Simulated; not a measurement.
# Where V_C puts its levels in the gap of MgB2C2 (Pnnm), part 2 of 2

Aim: at which Fermi levels does V_C in MgB2C2 (Pnnm) change its charge? The model is a cell of 80 host atoms with 1 C taken out.

Place-levels on PBEsol runs: charge-transition levels and formation energies with image-charge correction and potential alignment at the atomic sites.

So far: Set-up; Charge states.

## 3. place-levels, PBEsol

A charged cell interacts with its images and the background, and its potential has another zero than the host's. place-levels removes the first by a point-charge model, screened by the static dielectric constant since the ions have relaxed around the charge, and the second by comparing potentials at atoms far from the defect.

The host is a run of the defect-free crystal in the same cutoffs, grids and k-points, so that basis and sampling errors cancel in part in the differences. Chemical potentials are energies per atom of C (diamond), run with the same functional and cutoff. Carbon is taken as diamond, which semilocal functionals can put about 0.1 eV an atom over graphite.

The input, levels.point.yaml:

```yaml
host:
  run: host.point.run
states: [q0.point.run, qp1_M1.point.run, qp2.point.run, qp3_M1.point.run, qp4.point.run]
geometry_from:
  q0.point.run: q0.relax.run
  qp1_M1.point.run: qp1_M1.relax.run
  qp2.point.run: qp2.relax.run
  qp3_M1.point.run: qp3_M1.relax.run
  qp4.point.run: qp4.relax.run
  host.point.run: host.relax.run
chemical_potentials:
  C:
    energy: -246.667945
    dataset: <sha256 of the dataset>
```

Command:

```sh
> dft place-levels levels.point.yaml -- --threads 4 --pin off --max-ram 6594MiB
```

Numbers of over 12 decimals in the logs are rounded to 6 here.

Output:

```text
[... repeated set-up lines and file paths are left out, and long positions are rounded to six places ...]
(+4/+3) 0.149 eV beneath the valence edge (-1.083 eV without the band-filling correction), in the valence band
(+3/+2) 0.032 eV beneath the valence edge (-0.786 eV without the band-filling correction), in the valence band
(+2/+1) 0.324 eV above the valence edge, 0.948 eV under the conduction edge
(+1/0) 0.635 eV above the valence edge, 0.637 eV under the conduction edge
formation energy of charge +4: +3.503 eV with the Fermi level at the valence edge
formation energy of charge +3: +3.354 eV with the Fermi level at the valence edge
formation energy of charge +2: +3.322 eV with the Fermi level at the valence edge
formation energy of charge +1: +3.646 eV with the Fermi level at the valence edge
formation energy of charge 0: +4.281 eV with the Fermi level at the valence edge
  edges by pbesol of host.levels_from (<dir>), its mesh sampled to repeats of 18.47 Å (the valence edge +0.213 eV and the conduction edge -0.049 eV from those of the host's own run), gap 1.272 eV; the host is sampled to repeats of 18.47 Å
  the defect's cells are sampled to repeats of 18.47 Å, like sampling
  charge +4: -43164.0569 eV with its correction of +1.211 eV, at epsilon [15.98, 10.31, 13.23], aligned at sites: -0.3800 eV, mean over 43 atomic sites at or beyond 4.26 Å from the host's site at [0.4992, 0.2840, 0.6250] by the defect at [0.4971, 0.2826, [...]
  states[4] (qp4.point.run): levels filled in part (TS 0.010 eV): its energy is of no whole electron's
  charge +3: -43156.9995 eV with its correction of +0.638 eV, at epsilon [15.98, 10.31, 13.23], aligned at sites: -0.2995 eV, mean over 43 atomic sites at or beyond 4.26 Å from the host's site at [0.4992, 0.2840, 0.6250] by the defect at [0.4971, 0.2826, [...]
  states[3] (qp3_M1.point.run): levels filled in part (TS 0.003 eV): its energy is of no whole electron's
  charge +2: -43149.6445 eV with its correction of +0.417 eV, at epsilon [15.98, 10.31, 13.23], aligned at sites: -0.1330 eV, mean over 43 atomic sites at or beyond 4.26 Å from the host's site at [0.4992, 0.2840, 0.6250] by the defect at [0.4971, 0.2826, [...]
  charge +1: -43141.1797 eV with its correction of +0.062 eV, at epsilon [15.98, 10.31, 13.23], aligned at sites: -0.1090 eV, mean over 43 atomic sites at or beyond 4.26 Å from the host's site at [0.4992, 0.2840, 0.6250] by the defect at [0.4971, 0.2826, [...]
  charge 0: +0.000 eV for its dipole among its images, +0.122 omitted
  of states[4] (qp4.point.run): how wide its charge is, is not read beside other atoms or cores, and a band state would take no correction. [...]
  of states[3] (qp3_M1.point.run): how wide its charge is, is not read beside other atoms or cores, and a band state would take no correction. [...]
  of states[2] (qp2.point.run): how wide its charge is, is not read beside other atoms or cores, and a band state would take no correction. [...]
  of states[1] (qp1_M1.point.run): how wide its charge is, is not read beside other atoms or cores, and a band state would take no correction. [...]
  of states[0] (q0.point.run): the far atoms show a dipole or second moment of the defect's charge, for which the correction takes or leaves out 0.122 eV: further moments aren't read, and the relaxed atoms' own pattern can pass for one, so compare a larger [...]
Finding the band edges on the unit cell
scf.lower_state_search is light: the run mostly follows only what its SCF or, in some runs, a test of equal spin channels shows. [...]
Engine: dft, aarch64-unknown-linux-gnu
Pseudopotentials: kind: paw
Pseudopotential: Mg, paw, valence charge 10, recommended cutoff 420 eV (normal), Mg.paw, content sha256 <sha256 of the dataset>
Pseudopotential: B, paw, valence charge 3, recommended cutoff 420 eV (normal), B.paw, content sha256 <sha256 of the dataset>
Pseudopotential: C, paw, valence charge 4, recommended cutoff 420 eV (normal), C.paw, content sha256 <sha256 of the dataset>
Functional definition: PBEsol
  name "PBEsol"
  cite "Perdew et al., Phys. Rev. Lett. 100, 136406 (2008) doi:10.1103/PhysRevLett.100.136406"
  cite "Perdew, Burke & Ernzerhof, Phys. Rev. Lett. 77, 3865 (1996) doi:10.1103/PhysRevLett.77.3865"
  parent pbesol
  exchange = pbesol_x
  correlation = pbesol_c
Crystal: 20 atoms, lattice volume = 183.152 Å³
Basis set: ecut = 420 eV, 3581 PW (Γ), exchange–correlation on 120×120×40 points (8 copies of the dense FFT grid, shifted against one another)
Bands: 68, of which v1, the nominal top of the filled ones, is band 48 counted from 1 (47 counted from 0)
Symmetry: 16 space group operations
Space group: Pnnm (ITA 58), of the structure as read, at distance tolerance 5.7e-5 Å
k-points: 8 of 32
Non-local potential: Mg, projectors of the file, l = 0: 3, l = 1: 2, l = 2: 1
Non-local potential: B, projectors of the file, l = 0: 2, l = 1: 2, l = 2: 1
Non-local potential: C, projectors of the file, l = 0: 2, l = 1: 2, l = 2: 1
PAW form: soft (Blöchl's): semilocal exchange-correlation on the pseudo side does not see the compensation charge
PAW frozen core: Mg, regenerated for the run's functional, and the local potential with it (the file was generated under x = pbe(κ = 0.804, μ = 0.219515), c = pbe(β = 0.066725))
PAW frozen core: B, regenerated for the run's functional, and the local potential with it (the file was generated under x = pbe(κ = 0.804, μ = 0.219515), c = pbe(β = 0.066725))
PAW frozen core: C, regenerated for the run's functional, and the local potential with it (the file was generated under x = pbe(κ = 0.804, μ = 0.219515), c = pbe(β = 0.066725))
PAW one-centre angular grid: Mg, 110 points (default); XC on 64 Gauss nodes
PAW one-centre angular grid: B, 110 points (default); XC on 64 Gauss nodes
PAW one-centre angular grid: C, 110 points (default); XC on 64 Gauss nodes
Initial density: superposition of atomic densities (neutral atoms: chi_scale 0, normalization atom), corrected by the library's trained network
Initial wavefunctions: pseudopotential atomic-orbital guess
Functional: x = pbesol(κ = 0.804, μ = 0.123457), c = pbesol(β = 0.046)
SCF iter   1: F=—  HF=-10845.845984 eV  |F-HF|=—  |Δ(HF+E_count)|=         —  Δρ=5.94e-3  dr2=3.93e-2  ethr=1.77e-3  ⟨swp⟩=6.8  Hψ=2463  notcnv=0  defer=33
all-band conjugate gradients solve this SCF's bands
preconditioner: auto → Resta (q_TF=auto, 2.450 Å⁻¹)  ε∞=4.2  [insulator: Δε(μ)=1.544 eV  Ē_g=12.238 eV  σ=0.010 eV  W_gap=1.00  n_scr=48 (ndim 8)  ℏωp=22.0 eV  f_vac=0.004  D(μ)=0.00/eV (n_scr^D=0)  ε∞_Penn≈4.2]
SCF iter   2: F=—  HF=-10845.840071 eV  |F-HF|=—  |Δ(HF+E_count)|=   5.91e-3  Δρ=3.34e-3  dr2=1.31e-2  ethr=4.10e-5  ⟨swp⟩=2.1  Hψ=709  notcnv=0  defer=117
SCF iter   3: F=—  HF=-10845.838413 eV  |F-HF|=—  |Δ(HF+E_count)|=   1.66e-3  Δρ=5.38e-4  dr2=4.43e-4  ethr=1.36e-5  ⟨swp⟩=2.5  Hψ=754  notcnv=0  defer=118
SCF iter   4: F=—  HF=-10845.838326 eV  |F-HF|=—  |Δ(HF+E_count)|=   8.70e-5  Δρ=1.43e-4  dr2=2.68e-5  ethr=4.62e-7  ⟨swp⟩=2.0  Hψ=702  notcnv=0  defer=118
SCF iter   5: F=—  HF=-10845.838280 eV  |F-HF|=—  |Δ(HF+E_count)|=   4.58e-5  Δρ=3.36e-5  dr2=2.30e-6  ethr=2.79e-8  ⟨swp⟩=2.0  Hψ=760  notcnv=0  defer=118
SCF iter   6: F=—  HF=-10845.838282 eV  |F-HF|=—  |Δ(HF+E_count)|=   1.31e-6  Δρ=6.98e-6  dr2=1.10e-7  ethr=2.39e-9  ⟨swp⟩=2.0  Hψ=669  notcnv=0  defer=118
SCF iter   7: F=-10845.838282 eV  HF=-10845.838282 eV  |F-HF|=2.39e-9  |Δ(HF+E_count)|=   8.05e-8  Δρ=1.67e-6  dr2=8.46e-9  ethr=1.04e-10  ⟨swp⟩=9.5  Hψ=2038  notcnv=0
SCF 1 converged in 7 iterations: F = -10845.838282 eV  dr2 = 8.46e-9
  greatest PAW one-centre occupation: 1.000 electrons in one spin orbital (limit 2), on the Mg atom at site 3 (counted from 0), in its partial waves of l = 0
NSCF: frozen V_eff on 52 k-points
NSCF: frozen V_eff on 52 k-points
[...]
SCF converged after 7 iterations
Free energy (F): -10845.838282 eV
Harris-Foulkes:  -10845.838282 eV  (|F-HF|=2.39e-9)
Internal energy: -10845.838282 eV  (E = F + TS)
E sigma→0 (E₀):  -10845.838282 eV
Fermi energy:    8.694772 eV
--- Per-component energies (eV) ---
  E_band       = -1215.958234
  E_kinetic    = 1425.906524
  E_local      = -7549.121544  (includes V_loc(G=0)·N_el)
  E_nonlocal   = 692.338391
  E_hartree    = 2664.996649
  E_xc         = -759.536090
  E_vxc        = -937.908130  (∫ρ·V_xc dr)
  E_paw        = -2488.543591  (= ΣΔE_a)
  E_vpaw       = -177.171853  (= ΣTr[D̂ρ^β])
  E_aug_tail   = 0.000032  (compensation charges beyond the density's cutoff)
  E_ewald      = -4832.400592
  E_core_change = 0.521941  (= ΣΔE_core)
  E_smearing   = -0.000000  (= −TS)
  E_closure    = -0.000000  (closes the sum)
  Σ components = -10845.838282   (vs F -10845.838282, Δ=0.00e0)
  [band-id]    e_kinetic+e_local+e_nonlocal+2·e_hartree+e_vxc+e_vpaw+e_augmentation_tail = -1215.963283   (vs E_band -1215.958234, Δ=-5.05e-3)
--- Band table (eV; the first three rows and the last of 8) ---
  k-point 0: bands = ["-66.8058", "-66.8058", "-66.8058", "-66.8058", [... 60 left out ...] "16.5329", "16.5329", "16.6332", "16.7449"]
  k-point 1: bands = ["-66.8037", "-66.8037", "-66.8037", "-66.8037", [... 60 left out ...] "16.9350", "17.0863", "17.5204", "17.7880"]
  [... further k-points left out ...]
  band table: 68 of 68 bands, residual norms ≤ 1.0e-3 eV; checked for missing levels (by up to 7 random probe vectors, on a GPU possibly others besides, in at most 1 round, or by a solve in the whole basis): settled at every k-point
Analysis tables were printed to stdout; those that stand in <dir> are files there too
```

Wall time 32 s (4 threads of Arm Neoverse V2, shared host).

Levels between the charges placed, in eV above the valence top:

```
        gap (eV)  (+4/+3)  (+3/+2)  (+2/+1)  (+1/0)
PBEsol      1.27    -0.15    -0.03     0.32    0.64
```

Corrections by state:

| charge | moment (μB) | image terms and alignment (eV) | band filling (eV) | ε used | over the lowest of its charge, as the program ranks them, band filling apart (eV) |
| --- | --- | --- | --- | --- | --- |
| +4 | 0.0 | 1.211 | -1.688 | principal values (10.31, 13.23, 15.98) | 0.000 |
| +3 | 1.0 | 0.638 | -0.753 | principal values (10.31, 13.23, 15.98) | 0.000 |
| +2 | 0.0 | 0.417 | - | principal values (10.31, 13.23, 15.98) | 0.000 |
| +1 | 1.0 | 0.062 | - | principal values (10.31, 13.23, 15.98) | 0.000 |
| 0 | 0.0 | 0.000 | - | - | 0.000 |

From the program's caveats on the states, each cut to its opening words:

- charge +4, +3 (1 μB), +2, +1 (1 μB): how wide its charge is, is not read beside other atoms or cores, and a band state would take no correction
- charge +4: a band-filling correction moves a carrier to the host's band edge, which changes its energy by -1.688 eV
- charge +4: its alignment with the host at atomic sites is doubtful: the mean over the far sites moves by +0.1416 eV from their farther parts to their nearer, more than [...]
- charge +4: the host's ions (past the first shell or, of a walk that freed a part, those that it held) aren't shown at rest: they stand up to 0.077 Å off their sites, 0.25 [...]
- charge +4: its sublattices stand up to 0.0303 Å off the host's, which by the two runs' forces adds about +0.02 eV to its energy against the host's, and moves the band [...]
- charge +4, 0: its displacements don't fall off away from the defect: farther atoms stand 0.026 Å off the host's places
- charge +3 (1 μB): a band-filling correction moves a carrier to the host's band edge, which changes its energy by -0.753 eV
- charge +3 (1 μB): its alignment with the host at atomic sites is doubtful: the mean over the far sites moves by +0.0842 eV from their farther parts to their nearer, more than [...]
- charge +3 (1 μB): the host's ions (past the first shell or, of a walk that freed a part, those that it held) aren't shown at rest: they stand up to 0.067 Å off their sites, 0.31 [...]
- charge +3 (1 μB): its displacements don't fall off away from the defect: farther atoms stand 0.025 Å off the host's places
- charge +3 (1 μB): its moments are held at its close (magnetization.spin_locking), by a field of 0.039 eV a Bohr magneton, and its energy and levels are of the state that this [...]
- charge +2: the host's ions (past the first shell or, of a walk that freed a part, those that it held) aren't shown at rest: they stand up to 0.071 Å off their sites, 0.65 [...]
- charge +2: the far atoms show a dipole or second moment of the defect's charge, for which the correction takes or leaves out 0.075 eV: further moments aren't read, and [...]
- charge +2: its sublattices stand up to 0.0260 Å off the host's, which by the two runs' forces adds about -0.03 eV to its energy against the host's, and moves the band [...]

Chemical potentials of the elements' reference phases, run alike. Formation energies (elemental references), with the Fermi level at the valence top and at the conduction bottom (gap 1.27 eV):

```csv
charge,at valence top (eV),at conduction bottom (eV),correction included (eV)
+4,3.50,8.59,-0.48
+3,3.35,7.17,-0.12
+2,3.32,5.87,0.42
+1,3.65,4.92,0.06
0,4.28,4.28,0.00
```

```
Fermi level (eV)  lowest formation energy (eV)
            0.00                          3.32
            0.12                          3.55
            0.23                          3.78
            0.35                          3.99
            0.46                          4.11
            0.58                          4.22
            0.69                          4.28
            0.81                          4.28
            0.93                          4.28
            1.04                          4.28
            1.16                          4.28
            1.27                          4.28
```

Transition levels lie at 0.32 eV (+2/+1) and 0.64 eV (+1/0) above the valence top.

## 4. The same at the relaxations' own k-points

The relaxations' own energies give the levels at their sampling, for comparison.

The input, levels.relax_mesh.yaml:

```yaml
host:
  run: host.relax.run
states: [q0.relax.run, qp1_M1.relax.run, qp2.relax.run, qp3_M1.relax.run, qp4.relax.run]
chemical_potentials:
  C:
    energy: -246.667945
    dataset: <sha256 of the dataset>
```

Command:

```sh
> dft place-levels levels.relax_mesh.yaml -- --threads 4 --pin off --max-ram 6594MiB
```

Output:

```text
[...]
(+2/+1) 0.410 eV above the valence edge, 0.883 eV under the conduction edge
(+1/0) 0.718 eV above the valence edge, 0.574 eV under the conduction edge
formation energy of charge +4: +3.365 eV with the Fermi level at the valence edge
formation energy of charge +3: +3.255 eV with the Fermi level at the valence edge
formation energy of charge +2: +3.188 eV with the Fermi level at the valence edge
formation energy of charge +1: +3.597 eV with the Fermi level at the valence edge
formation energy of charge 0: +4.315 eV with the Fermi level at the valence edge
[...]
[... the lines on each state left out ...]
```

The job ended after 30 s (4 threads).

Levels between neighbouring charges, in eV above the valence top:

```
                       gap (eV)  (+4/+3)  (+3/+2)  (+2/+1)  (+1/0)
the zone centre alone      1.29    -0.11    -0.07     0.41    0.72
 a 2×2×2 shifted mesh      1.27    -0.15    -0.03     0.32    0.64
```

Going from the zone centre alone to a 2×2×2 shifted mesh moves the levels that carry no band-filling term by up to 0.09 eV and formation energies against the elements by up to 0.14 eV; band-filling terms, which differ between samplings, are in these energies.

## 5. A changed set-up

The levels are placed again with one choice changed, to see how much they rest on it.

levels.try0.yaml is levels.point.yaml with these lines changed:

```diff
+epsilon: 11.44
+static_epsilon: 17.24
```

Command:

```sh
> dft place-levels levels.try0.yaml -- --threads 4 --pin off --max-ram 6594MiB
```

Output:

```text
[...]
(+2/+1) 0.395 eV above the valence edge, 0.878 eV under the conduction edge
(+1/0) 0.650 eV above the valence edge, 0.622 eV under the conduction edge
formation energy of charge +4: +3.418 eV with the Fermi level at the valence edge
formation energy of charge +3: +3.270 eV with the Fermi level at the valence edge
formation energy of charge +2: +3.237 eV with the Fermi level at the valence edge
formation energy of charge +1: +3.632 eV with the Fermi level at the valence edge
formation energy of charge 0: +4.281 eV with the Fermi level at the valence edge
[...]
[... the lines on each state left out ...]
```

The job ended after 0.64 s (4 threads of Arm Neoverse V2, shared host).

The change: single dielectric constants in place of the tensors, a third over their means.

Levels in eV above the valence top; the changed ones are not the defect's:

|  | gap (eV) | (+4/+3) | (+3/+2) | (+2/+1) | (+1/0) |
| --- | --- | --- | --- | --- | --- |
| changed | 1.27 | -0.15 | -0.03 | 0.39 | 0.65 |
| as set up | 1.27 | -0.15 | -0.03 | 0.32 | 0.64 |

The largest shift is 0.07 eV, band-filling terms included.

## 6. Results

| Property | Result |
| --- | --- |
| gap of the host | 1.27 eV (PBEsol) |
| level (plus 4/plus 3) | 0.15 eV below the valence top (-1.08 eV above the valence top without the band-filling term) |
| level (plus 3/plus 2) | 0.03 eV below the valence top (-0.79 eV above the valence top without the band-filling term) |
| level (plus 2/plus 1) | 0.32 eV above the valence top |
| level (plus 1/0) | 0.64 eV above the valence top |
| lowest of the charges placed, just above the valence top (0.02 eV) | +2 |
| lowest of the charges placed, just below the conduction bottom (0.02 eV) | 0 |
| lowest formation energy at mid-gap of the charges run, elemental references | 4.28 eV |

Of the charges placed (0, +1, +2, +3 and +4), the lowest changes at 0.32 eV (+2/+1) and 0.64 eV (+1/0) above the valence top, in a gap of 1.27 eV. (+2/+1) lies nearer to a band edge than the share of the finite-size correction in it (0.36 eV), and that correction holds for a localised charge alone. Charges below 0 were not placed, so these runs say nothing of levels that involve them. States placed: +4 at 0 μB; +3 at 1 μB; +2 at 0 μB; +1 at 1 μB; 0 at 0 μB. Other spin states or structures, where not listed, weren't placed. The program finds carriers beyond a band edge of the host and adds a band-filling term at charge +3 (-0.75 eV) and +4 (-1.69 eV); steps to such a charge show no bound level, and a defect level inside a band would be read the same way. Going from the zone centre alone to a 2×2×2 shifted mesh moves the levels that carry no band-filling term by up to 0.09 eV and formation energies against the elements by up to 0.14 eV; band-filling terms, which differ between samplings, are in these energies. Charge 0 ran without spin polarisation alone, with filled and empty levels under 1 eV apart; a triplet, if lower, would move its levels. The program doubts the alignment of potentials for at least one state, a sign that the cell is small. What this leaves open: the images are only 8.5 Å apart; PBEsol makes the gap too small and tends to spread out bound carriers; force components of up to 0.54 eV/Å remain in a run at the final settings.

[Logs are printed without paths, hosts, clocks, repeated set-up lines and the standing remarks that a program may print on its own settings, such as how far it seeks lower states.]

[Hosts, paths, dates, database ids (printed as entryN), source tags and the programs' standing remarks are cut or masked in the printed files.]

[Where a table of states has a column of steps, it counts the stored structures, which are thinned; the runs took as many ionic steps or more.]

[A defect's name tells the site on which it was built; relaxed atoms can leave that site.]

[For some hosts the program warned that the k-mesh of the response run may be too coarse for force constants and the static dielectric constant; such warnings are not shown here.]
